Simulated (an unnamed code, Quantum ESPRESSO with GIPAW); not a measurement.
**Shieldings and field gradients in KBF4**

Aim: the magnetic shielding tensor of every site in KBF4 and the field gradients at its nuclei.

Method: DFT, PBEsol, plane-wave PAW (pslibrary 1.0.0 recipes), scalar-relativistic, GIPAW; a patched development version of the program, in Quantum ESPRESSO with GIPAW 8.0dev (patched build).

Most raw output is cut from this account.

## (1) Starting point

It takes space group P1 (No. 1, triclinic). The conventional cell has a = 5.092 Å, b = 5.135 Å, c = 5.298 Å, α = 96.96°, β = 115.99°, γ = 114.15°. Nearest to K lie 8 F at 2.63 to 2.97 Å and 1 B at 3.01 Å. F has 1 B at 1.40 Å and 2 K at 2.67 to 2.97 Å nearest. Nearest to F lie 1 B at 1.41 Å and 2 K at 2.64 to 2.92 Å. Nearest to F lie 1 B at 1.41 Å and 2 K at 2.63 to 2.68 Å. F has 1 B at 1.40 Å and 2 K at 2.76 to 2.91 Å nearest. Nearest to B lie 4 F at 1.40 to 1.41 Å. Farther neighbours and most contacts between anions are not listed.

The cell is a computed entry of the Materials Project; it need not be the form that is stable at ambient conditions.

This structure had its atoms relaxed beforehand (DFT, PBEsol, plane-wave PAW, default files (PAW set soft_2), scalar-relativistic, the unnamed code), starting from the database entry, since shieldings follow bond lengths closely.

## (2) Self-consistent run

First the ground state. The response equations take the occupied wavefunctions as exact, so conv_thr is set much tighter than for an energy. No empty states are asked for: the response is solved without them. The mesh has a spacing of 0.41 Å⁻¹ at most. The PAW files were made with ld1.x from the pslibrary 1.0.0 recipes, with GIPAW reconstruction switched on (the recipe of F slightly mended, as the packaged one fails to give a sound file).

Input file run_scf.py:

```python
from ase import Atoms
from ase.calculators.espresso import Espresso, EspressoProfile

atoms = Atoms(
    ['K', 'F', 'F', 'F', 'F', 'B'],
    cell=[
        [5.09193400, 0.00000000, 0.00000000],
        [-2.10047300, 4.68536600, 0.00000000],
        [-2.32154400, -1.74427100, 4.43147600],
    ],
    scaled_positions=[
        [0.93866716, 0.50771114, 0.35655846],
        [0.32833391, 0.96136031, 0.25432790],
        [0.46617043, 0.88599629, 0.90509157],
        [0.82164350, 0.96072734, 0.39548189],
        [0.30402268, 0.51046525, 0.09536038],
        [0.47716232, 0.82774067, 0.16117880],
    ],
    pbc=True,
)
atoms.calc = Espresso(
    profile=EspressoProfile(command='mpirun -np 4 pw.x -nk 4', pseudo_dir='./'),
    pseudopotentials={
        'K': 'K.pbesol-spn-kjpaw_psl.1.0.0-gipaw.UPF',
        'F': 'F.pbesol-n-kjpaw_psl.1.0.0-gipaw.UPF',
        'B': 'B.pbesol-n-kjpaw_psl.1.0.0-gipaw.UPF',
    },
    input_data={
        'control': {'calculation': 'scf', 'prefix': 'x', 'outdir': './tmp/'},
        'system': {'ecutwfc': 55, 'ecutrho': 330, 'nbnd': 20},
        'electrons': {'conv_thr': 1.0e-10, 'mixing_beta': 0.7, 'electron_maxstep': 100},
    },
    kpts=(4, 4, 4),
    koffset=(1, 1, 1),
)
print('energy', atoms.get_potential_energy(), 'eV')
```

ASE writes espresso.pwi from it and starts pw.x, whose log goes to espresso.pwo.

Input file espresso.pwi:

```
&CONTROL
   calculation      = 'scf'
   outdir           = './tmp/'
   prefix           = 'x'
   pseudo_dir       = './'
/
&SYSTEM
   nbnd             = 20
   ecutwfc          = 55
   ecutrho          = 330
   ntyp             = 3
   nat              = 6
   ibrav            = 0
/
&ELECTRONS
   electron_maxstep = 100
   conv_thr         = 1e-10
   mixing_beta      = 0.7
/
&IONS
/
&CELL
/
&FCP
/
&RISM
/
ATOMIC_SPECIES
K 39.0983 K.pbesol-spn-kjpaw_psl.1.0.0-gipaw.UPF
F 18.998403163 F.pbesol-n-kjpaw_psl.1.0.0-gipaw.UPF
B 10.81 B.pbesol-n-kjpaw_psl.1.0.0-gipaw.UPF

K_POINTS automatic
4 4 4  1 1 1

CELL_PARAMETERS angstrom
5.09193400000000 0.00000000000000 0.00000000000000
-2.10047300000000 4.68536600000000 0.00000000000000
-2.32154400000000 -1.74427100000000 4.43147600000000

ATOMIC_POSITIONS angstrom
K 2.8854315319 1.7568779316 1.5800802581  
F -0.9378901850 4.0607081298 1.1270479850  
F -1.5885121267 2.5724919154 4.0108915703  
F 1.2476440267 3.8115316224 1.7525685040  
F 0.2544616280 2.2253821811 0.4225872353  
B 0.3168484363 3.5971284854 0.7142599839
```

Command:

```console
> python run_scf.py
```

It converged in 13 cycles to an estimated accuracy of 1e-11 Ry, on 32 irreducible k-points.

## (3) Magnetic response

A uniform field breaks periodicity, so gipaw.x applies it as a wave of small q and takes the limit. It solves for the first-order states, builds the induced current and gets the field at each nucleus by Biot–Savart; the PAW spheres add what the smooth waves miss near the nuclei. pawproj makes the reconstruction use the PAW data sets' own projectors.

Input file nmr.in:

```
&inputgipaw
  job = 'nmr'
  prefix = 'x'
  tmp_dir = './tmp/'
  restart_mode = 'from_scratch'
  verbosity = 'low'
  q_gipaw = 0.01
  spline_ps = .true.
  conv_threshold = 1.0d-14
  use_nmr_macroscopic_shape = .false.
  pawproj(1) = .true.
  pawproj(2) = .true.
  pawproj(3) = .true.
/
```

Command:

```console
> mpirun -np 4 gipaw.x -in nmr.in > nmr.out
```

The f-sum rule is met to 0.011 of 36.8 (0.03 %). Converged shieldings require that this miss be small, but a small miss does not prove them.

From the symmetric part of each tensor, with principal values σ11 ≤ σ22 ≤ σ33: σ_iso is their mean, the span is σ33 − σ11 and the skew 3(σ_iso − σ22)/span. (gipaw.x prints an anisotropy in another convention.)

```csv
site,atom no.,atoms in cell,σ_iso (ppm),span (ppm),skew
K,1,1,1224.9,28.8,0.50
F(1),2,1,302.5,49.5,0.61
F(2),3,1,303.7,68.2,0.62
F(3),4,1,295.3,48.1,0.14
F(4),5,1,309.2,42.7,0.96
B,6,1,86.9,2.3,-0.66
```

The macroscopic shape term is switched off. For a spherical sample the valence susceptibility of this run would add about 6 ppm to every site, a rough estimate, since the susceptibility converges slowly and lacks part of the PAW terms. Differences within the crystal don't depend on it, but shieldings of different compounds can't be compared to better than a few ppm without it.

In this run the largest span is that of F(2) (site symmetry 1), with principal values 276.6, 289.6 and 344.8 ppm.

How the isotropic values are made up (ppm). The core part is that of the free atom's core; bare is the current of the smooth valence states; the last two are what the PAW spheres add to the diamagnetic and the paramagnetic current:

| site | core | bare | reconstruction, dia | reconstruction, para |
| --- | --- | --- | --- | --- |
| K | 1192.4 | 126.5 | -3.5 | -90.4 |
| F(1) | 305.8 | 94.0 | 43.3 | -140.6 |
| F(2) | 305.8 | 94.2 | 43.4 | -139.7 |
| F(3) | 305.8 | 92.6 | 43.4 | -146.5 |
| F(4) | 305.8 | 95.2 | 43.3 | -135.1 |
| B | 164.8 | -44.9 | 2.9 | -35.9 |

## (4) Field gradients

11B and 39K have a quadrupole moment, which couples to the field gradient and broadens the lines. The gradient is a property of the ground-state density and needs no response; it is taken from a second code that counts the whole PAW charge. C_Q = eQV_zz/h, with Q = 0.04059 barn for 11B, 0.0603 barn for 39K.

This step: DFT, PBEsol, plane-wave PAW, default files (PAW set soft_2), scalar-relativistic, field gradients (unnamed code), on the same atoms.

Input file input.yaml:

```yaml
crystal:
  lattice:
    - [5.091934, 0.0, 0.0]
    - [-2.100473, 4.685366, 0.0]
    - [-2.321544, -1.744271, 4.431476]
  atoms:
    - { symbol: K, position: [0.9386671649, 0.507711138, 0.3565584634] }
    - { symbol: F, position: [0.3283339086, 0.9613603082, 0.2543279029] }
    - { symbol: F, position: [0.4661704324, 0.8859962893, 0.9050915675] }
    - { symbol: F, position: [0.8216434994, 0.9607273413, 0.3954818885] }
    - { symbol: F, position: [0.3040226782, 0.5104652514, 0.095360379] }
    - { symbol: B, position: [0.4771623164, 0.8277406717, 0.1611787987] }
kpoints:
  mp_grid: { grid: [5, 4, 4] }
scf:
  occupations: { method: fixed }
hamiltonian:
  xc: pbesol
output:
  forces: false
  stress: false
  efg: { quadrupole_moments_barn: { K: 0.0603, B: 0.04059 } }
  write_density: true
  write_potential: true
  elf: true
  volumetric_format: npy
```

Command:

```console
> dft run input.yaml --threads 4 --pin off --max-ram 8192MiB --backend cpu --events-out ev --progress --plain --runs-dir out
```

Wall time 3.2 s (4 threads); peak memory 0.44 GiB; 11 s of CPU time.

The same from gipaw.x, job efg, which warns that it leaves out the neighbours' augmentation charge. V_zz in 10²¹ V/m²:

| site | unnamed code | gipaw.x | η_Q, first | η_Q, second |
| --- | --- | --- | --- | --- |
| K | -1.606 | -1.429 | 0.47 | 0.43 |
| F(1) | 13.606 | 14.234 | 0.16 | 0.14 |
| F(2) | 13.778 | 14.369 | 0.15 | 0.13 |
| F(3) | 13.598 | 14.225 | 0.18 | 0.15 |
| F(4) | 13.255 | 13.934 | 0.07 | 0.06 |
| B | -0.071 | 0.049 | 0.70 | 0.62 |

Among gradients over 0.05 the ratio is farthest from one on B, even in sign; the first column is used below.

Among nuclei of half-integer spin the second-order effect is largest for 39K on K (spin 3/2, C_Q -2.34 MHz): at 9.4 T it moves the centre of gravity of the MAS line by -421 ppm from δ_iso, and by a quarter of that at twice the field, by δ_Q = −(3/40)(C_Q/ν0)²(1 + η²/3)[I(I+1) − 3/4]/[I²(2I−1)²] × 10⁶ ppm with ν0 = 18.7 MHz.

## (5) NMR parameters by site

Covalently bonded atoms count as neighbours within 1.18 times the sum of their radii. Otherwise a cation's neighbours lie within 1.2 times its shortest bond (1.3 for large cations, each anion's radius taken off where they differ), and an anion's are the cations that count it.

```
site  atom no.  atoms in cell  surroundings     bonds (Å)  σ_iso (ppm)  C_Q (MHz)   η_Q
   K         1              1           KF8  2.63 to 2.97       1224.9      -2.34  0.47
F(1)         2              1  bound to BK2  1.40 to 2.97        302.5          -     -
F(2)         3              1  bound to BK2  1.41 to 2.92        303.7          -     -
F(3)         4              1  bound to BK2  1.41 to 2.68        295.3          -     -
F(4)         5              1  bound to BK2  1.40 to 2.91        309.2          -     -
   B         6              1           BF4  1.40 to 1.41         86.9      -0.07  0.70
```

The 4 F sites spread over 13.9 ppm in shielding, from F(3) (least shielded) to F(4).

Simulated spectrum: 19F MAS at 25 kHz, 11.7 T (468.9 MHz), lines broadened by 2 ppm; the axis counts ppm from the isotropic position of F(4), as −Δσ; rigid lattice, with dipolar and J couplings left out. Lines over 1.5 % of the strongest (ppm: area): 59.3: 0.03, 13.9: 0.51, 6.2: 1.00, 0.0: 0.51, -47.3: 0.03. Spinning sidebands lie 53.3 ppm apart.

At this broadening the 4 sites give 3 resolved isotropic lines.

Simulated spectrum: 39K fast MAS, 23.5 T (46.7 MHz), central transition to second order, lines broadened by 3 ppm; the axis counts ppm from the isotropic position of K, as −Δσ; rigid lattice, with dipolar and J couplings and satellite transitions left out.

offset (ppm), intensity and a bar:
```
     11.9       0.00 
      5.9       0.00 
      0.0       0.00 
     -6.0       0.14 ####
    -11.5       0.35 ###########
    -17.5       0.38 ############
    -23.5       0.42 #############
    -29.0       0.45 ##############
    -35.0       0.51 ###############
    -41.0       0.60 ##################
    -46.5       0.80 ########################
    -48.3       0.90 ###########################
    -52.5       0.70 #####################
    -58.5       0.60 ##################
    -64.4       0.56 #################
    -70.0       0.56 #################
    -75.9       0.58 #################
    -81.9       0.64 ###################
    -87.4       0.89 ###########################
    -88.8       1.00 ##############################
    -93.4       0.51 ###############
    -99.4       0.38 ###########
   -104.9       0.33 ##########
   -110.9       0.30 #########
   -116.9       0.27 ########
   -122.9       0.25 #######
   -128.4       0.10 ###
   -134.4       0.08 ##
   -140.4       0.08 ##
   -145.9       0.07 ##
   -151.9       0.07 ##
   -157.8       0.07 ##
   -163.4       0.02 #
   -169.3       0.00 
   -175.3       0.00 
   -180.8       0.00
```

Most prominent maxima (ppm: height): -48.3: 0.90, -88.8: 1.00.

## (6) Results

```json
{"11B shielding without shape term": "86.9 ppm", "11B size of C_Q": "0.07 MHz", "19F shielding without shape term": "295.3, 302.5, 303.7, 309.2 ppm", "39K shielding without shape term": "1224.9 ppm", "39K size of C_Q": "2.34 MHz"}
```

In words: 11B has one site (BF4), with isotropic shielding 86.9 ppm (shape term left out) and C_Q -0.07 MHz. A shift needs a reference, δ = σ_ref − σ, fixed on measured compounds; for 11B of this kind at this level too few were at hand, or they scattered too widely about a line, so none is given. No sound run at another cutoff or mesh is at hand, so convergence rests on the f-sum rule and on experience with these files. Groups such as BF4 often reorient fast at room temperature, which averages anisotropies and couplings that this rigid-lattice calculation keeps whole. This build of gipaw.x prints that it is not audited and that its numbers are no references by themselves. It also reports spline_ps as false although the input sets it; why was not traced.

[Logs are printed without paths, hosts, clocks, repeated set-up lines and the standing remarks that a program may print on its own settings, such as how far it seeks lower states.]

[Hosts, paths, dates, database ids (printed as entryN), source tags and the programs' standing remarks are cut or masked in the printed files.]

[Where no reference line passes its bar on scatter, no shift is given, so a measured shift of this compound may stand uncompared.]
